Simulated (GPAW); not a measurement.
# Cost against accuracy in the optics of BaTe

Aim: to see which settings the spectrum of BaTe depends on, and what each costs. The cell comes from an older database entry, whose edges can differ from later determinations, mostly by under a per cent.

Program: GPAW 26.7.0. Level of theory: DFT, PBE, plane-wave PAW (GPAW data sets), scalar-relativistic, RPA, optical limit. Results are calculated unless marked as measured.

Report form: the programs' logs are mostly left out.

The database entry behind the starting cell differs from later determinations by our own check (about 2.5 % short), so it need not match the best structure at ambient conditions.

## Step 1: The structure

Symmetry: Fm-3m, No. 225, cubic system. The conventional cell has a = 6.820 Å, b = 6.820 Å, c = 6.820 Å, α = 90.00°, β = 90.00°, γ = 90.00°. Nearest to Ba lie 6 Te at 3.41 Å. Te has 6 Ba at 3.41 Å nearest. Farther neighbours and most contacts between anions are not listed.

## Step 2: Ground state

The self-consistent density comes first; it also tells whether there is a gap, which decides the occupations and the need for a Drude term.

This step: DFT, PBE, plane-wave PAW (GPAW data sets), scalar-relativistic, ground state (GPAW 26.7.0).

Contents of gs.py:

```python
from ase import Atoms
from ase.dft.bandgap import bandgap
from gpaw import GPAW, PW, FermiDirac

atoms = Atoms(['Ba', 'Te'],
              cell=[[0.000000000000, 3.410000000000, 3.410000000000],
                    [3.410000000000, 0.000000000000, 3.410000000000],
                    [3.410000000000, 3.410000000000, 0.000000000000]],
              scaled_positions=[[0.000000000000, 0.000000000000, 0.000000000000],
                                [0.500000000000, 0.500000000000, 0.500000000000]],
              pbc=[True, True, True])
atoms.calc = GPAW(mode=PW(500), xc='PBE', kpts={'size': (6, 6, 6), 'gamma': True},
                  occupations=FermiDirac(0.05), maxiter=150, txt='gs.txt')
print('energy (eV)', atoms.get_potential_energy())
print('Fermi level (eV)', atoms.calc.get_fermi_level())
print('valence electrons', atoms.calc.get_number_of_electrons())
print('gap (eV)', bandgap(atoms.calc, output=None)[0])
print('direct gap (eV)', bandgap(atoms.calc, direct=True, output=None)[0])
atoms.calc.write('gs.gpw')
```

Launch:

```
OMP_NUM_THREADS=1 python gs.py
```

Elapsed: 4.8 s, on 1 thread of Arm Neoverse V2, shared host; peak memory 0.15 GiB.

This step gave:

```
energy                 : -8.561 eV
Fermi energy           : 6.298 eV
gap on the k-mesh      : 2.006 eV
direct gap on the mesh : 2.641 eV
electrons              : 16
```

There is a gap, 2.01 eV on this mesh (points off the mesh can give less), so no carriers' term is needed.

## Step 3: Bands for the response

The response needs many more empty bands than the density does.

This step: DFT, PBE, plane-wave PAW (GPAW data sets), scalar-relativistic, bands at fixed density (GPAW 26.7.0).

Contents of nscf.py:

```python
from ase.dft.bandgap import bandgap
from gpaw import GPAW, FermiDirac

calc = GPAW('gs.gpw').fixed_density(kpts={'size': (9, 9, 9), 'gamma': True}, nbands=53, convergence={'bands': 47},
                                    occupations=FermiDirac(0.001), txt='nscf.txt')
print('gap (eV)', bandgap(calc, output=None)[0])
print('direct gap (eV)', bandgap(calc, direct=True, output=None)[0])
print('top band over the Fermi level (eV)', min(calc.get_eigenvalues(kpt=k)[46] for k in range(len(calc.get_ibz_k_points()))) - calc.get_fermi_level())
calc.write('full.gpw', mode='all')
```

Launch:

```
OMP_NUM_THREADS=1 python nscf.py
```

The job ended after 71 s (1 thread; peak memory 0.22 GiB).

This step gave:

```
gap on the k-mesh      : 1.386 eV
direct gap on the mesh : 1.760 eV
```

## Step 4: Dielectric function, RPA

Transitions between filled and empty bands, summed over the zone, give the optical response, so mesh, band count and broadening shape it.

The induced potential is part of this response.

This step: DFT, PBE, plane-wave PAW (GPAW data sets), scalar-relativistic, RPA, optical limit (GPAW 26.7.0).

Contents of df.py:

```python
from gpaw.response.df import DielectricFunction

df = DielectricFunction('full.gpw', frequencies={'type': 'nonlinear', 'domega0': 0.03, 'omega2': 8},
                        ecut=60,
                        eta=0.2,
                        nbands=47,
                        txt='df.txt')
for direction in ['x']:
    df.get_dielectric_function(xc='RPA', direction=direction, filename=f'df_{direction}.csv')
```

Launch:

```
OMP_NUM_THREADS=1 python df.py
```

The job ended after 8.5 s (1 thread; peak memory 0.32 GiB).

Numbers from this step:

- electronic dielectric constant ε∞, mean over x, y and z (by symmetry where fewer were run): 5.943
- main peak of Im epsilon, first axis: 6.072 eV

Values under the direct gap are tails of Lorentzian lines. The Im ε, E ∥ x by photon energy; read off at these points:

photon energy (eV), Im ε, E ∥ x and a bar:
```
     0.00       0.00 
     0.50       0.07 
     1.00       0.18 #
     1.50       0.54 ##
     2.00       1.69 #######
     2.50       2.52 ###########
     3.00       3.27 ##############
     3.50       4.03 ##################
     4.00       4.70 ####################
     4.50       6.14 ###########################
     5.00       6.73 #############################
     5.08       6.86 ##############################
     5.50       6.22 ###########################
     6.00       6.79 ##############################
     6.07       6.88 ##############################
     6.50       5.91 ##########################
     7.00       4.97 ######################
     7.50       3.15 ##############
     8.00       2.30 ##########
     8.50       1.69 #######
     9.00       1.18 #####
     9.50       1.55 #######
     9.68       1.69 #######
    10.00       1.25 #####
    10.50       1.07 #####
    11.00       0.80 ###
    11.50       0.63 ###
    12.00       0.66 ###
    12.50       0.78 ###
    13.00       0.80 ###
    13.50       1.01 ####
    14.00       0.78 ###
    14.50       0.80 ###
    15.00       0.88 ####
    15.50       1.02 ####
    16.00       0.85 ####
    16.50       0.75 ###
    17.00       0.82 ####
    17.50       0.81 ####
    18.00       0.91 ####
    18.50       1.08 #####
    18.85       1.23 #####
    19.00       1.15 #####
    19.50       0.66 ###
    20.00       0.49 ##
    20.50       0.51 ##
    21.00       0.57 ##
    21.50       0.65 ###
```

The Im ε, E ∥ x has its highest peak at 6.07 eV. 

## Step 5: ALDA kernel

The adiabatic LDA kernel adds short-range exchange and correlation to the response; in crystals it binds no excitons.

This step: DFT, PBE, plane-wave PAW (GPAW data sets), scalar-relativistic, linear-response TDDFT with the ALDA kernel, optical limit (GPAW 26.7.0).

df.py, as its differences from that of step 4:

```diff
@@ -8,2 +8,2 @@
 for direction in ['x']:
-    df.get_dielectric_function(xc='RPA', direction=direction, filename=f'df_{direction}.csv')
+    df.get_dielectric_function(xc='ALDA', direction=direction, filename=f'df_{direction}.csv')
```

Launch:

```
OMP_NUM_THREADS=1 python df.py
```

Elapsed: 11 s, on 1 thread; peak memory 1 GiB.

Read-outs, printed or worked out from the files:

* electronic dielectric constant ε∞, mean over x, y and z (by symmetry where fewer were run): 6.362
* main peak of Im epsilon, first axis: 5.051 eV

The runs together. The Im ε by photon energy; read off at these points:

```csv
photon energy (eV),base run,ALDA kernel
0.0,0,0
1.0,0.178,0.199
2.0,1.69,1.89
3.0,3.27,3.70
4.0,4.70,5.42
5.0,6.73,7.73
6.0,6.79,7.39
7.0,4.97,4.73
8.0,2.30,2.09
9.0,1.18,1.11
9.7,1.68,1.70
10.0,1.25,1.22
11.0,0.800,0.789
12.0,0.655,0.702
13.0,0.802,0.862
14.0,0.781,0.785
15.0,0.877,0.923
16.0,0.845,0.827
17.0,0.823,0.863
18.0,0.908,0.962
18.9,1.21,1.17
19.0,1.15,1.10
20.0,0.487,0.529
21.0,0.570,0.629
```

ε∞ goes from 5.94 to 6.36 and the main peak, at 6.07 eV before, now lies at 5.05 eV (another peak of like height takes the lead), at about the same cost with the bands' step included (this step alone took 11 s, against 8.5 s).

## Step 6: Results

```yaml
electronic_dielectric_constant_eps_infinity_mean_over_x_y_and_z_by_symmetry_where_fewer_were_run_rpa: 5.94
main_peak_of_im_epsilon_first_axis: 6.07 eV
```

**Reading.** ε∞ moves in “ALDA kernel” (+7 %). On the mesh the gap is 1.39 eV and the least direct gap 1.76 eV, so on this mesh the band edges lie at different points. In the base spectrum excitons and phonon-assisted transitions are missing; PBE gaps are as a rule too small, which pulls the onset down and ε∞ up. Spin-orbit coupling is left out although heavy atoms are present. The sum runs over mesh points, so small or evenly spaced maxima can still be ripples of the mesh.

[Machine, clock and banner lines and Python warnings are left out of the logs.]

[Logs are printed without paths, hosts, clocks, repeated set-up lines and the standing remarks that a program may print on its own settings, such as how far it seeks lower states.]

[Hosts, paths, dates, database ids (printed as entryN), source tags and the programs' standing remarks are cut or masked in the printed files.]
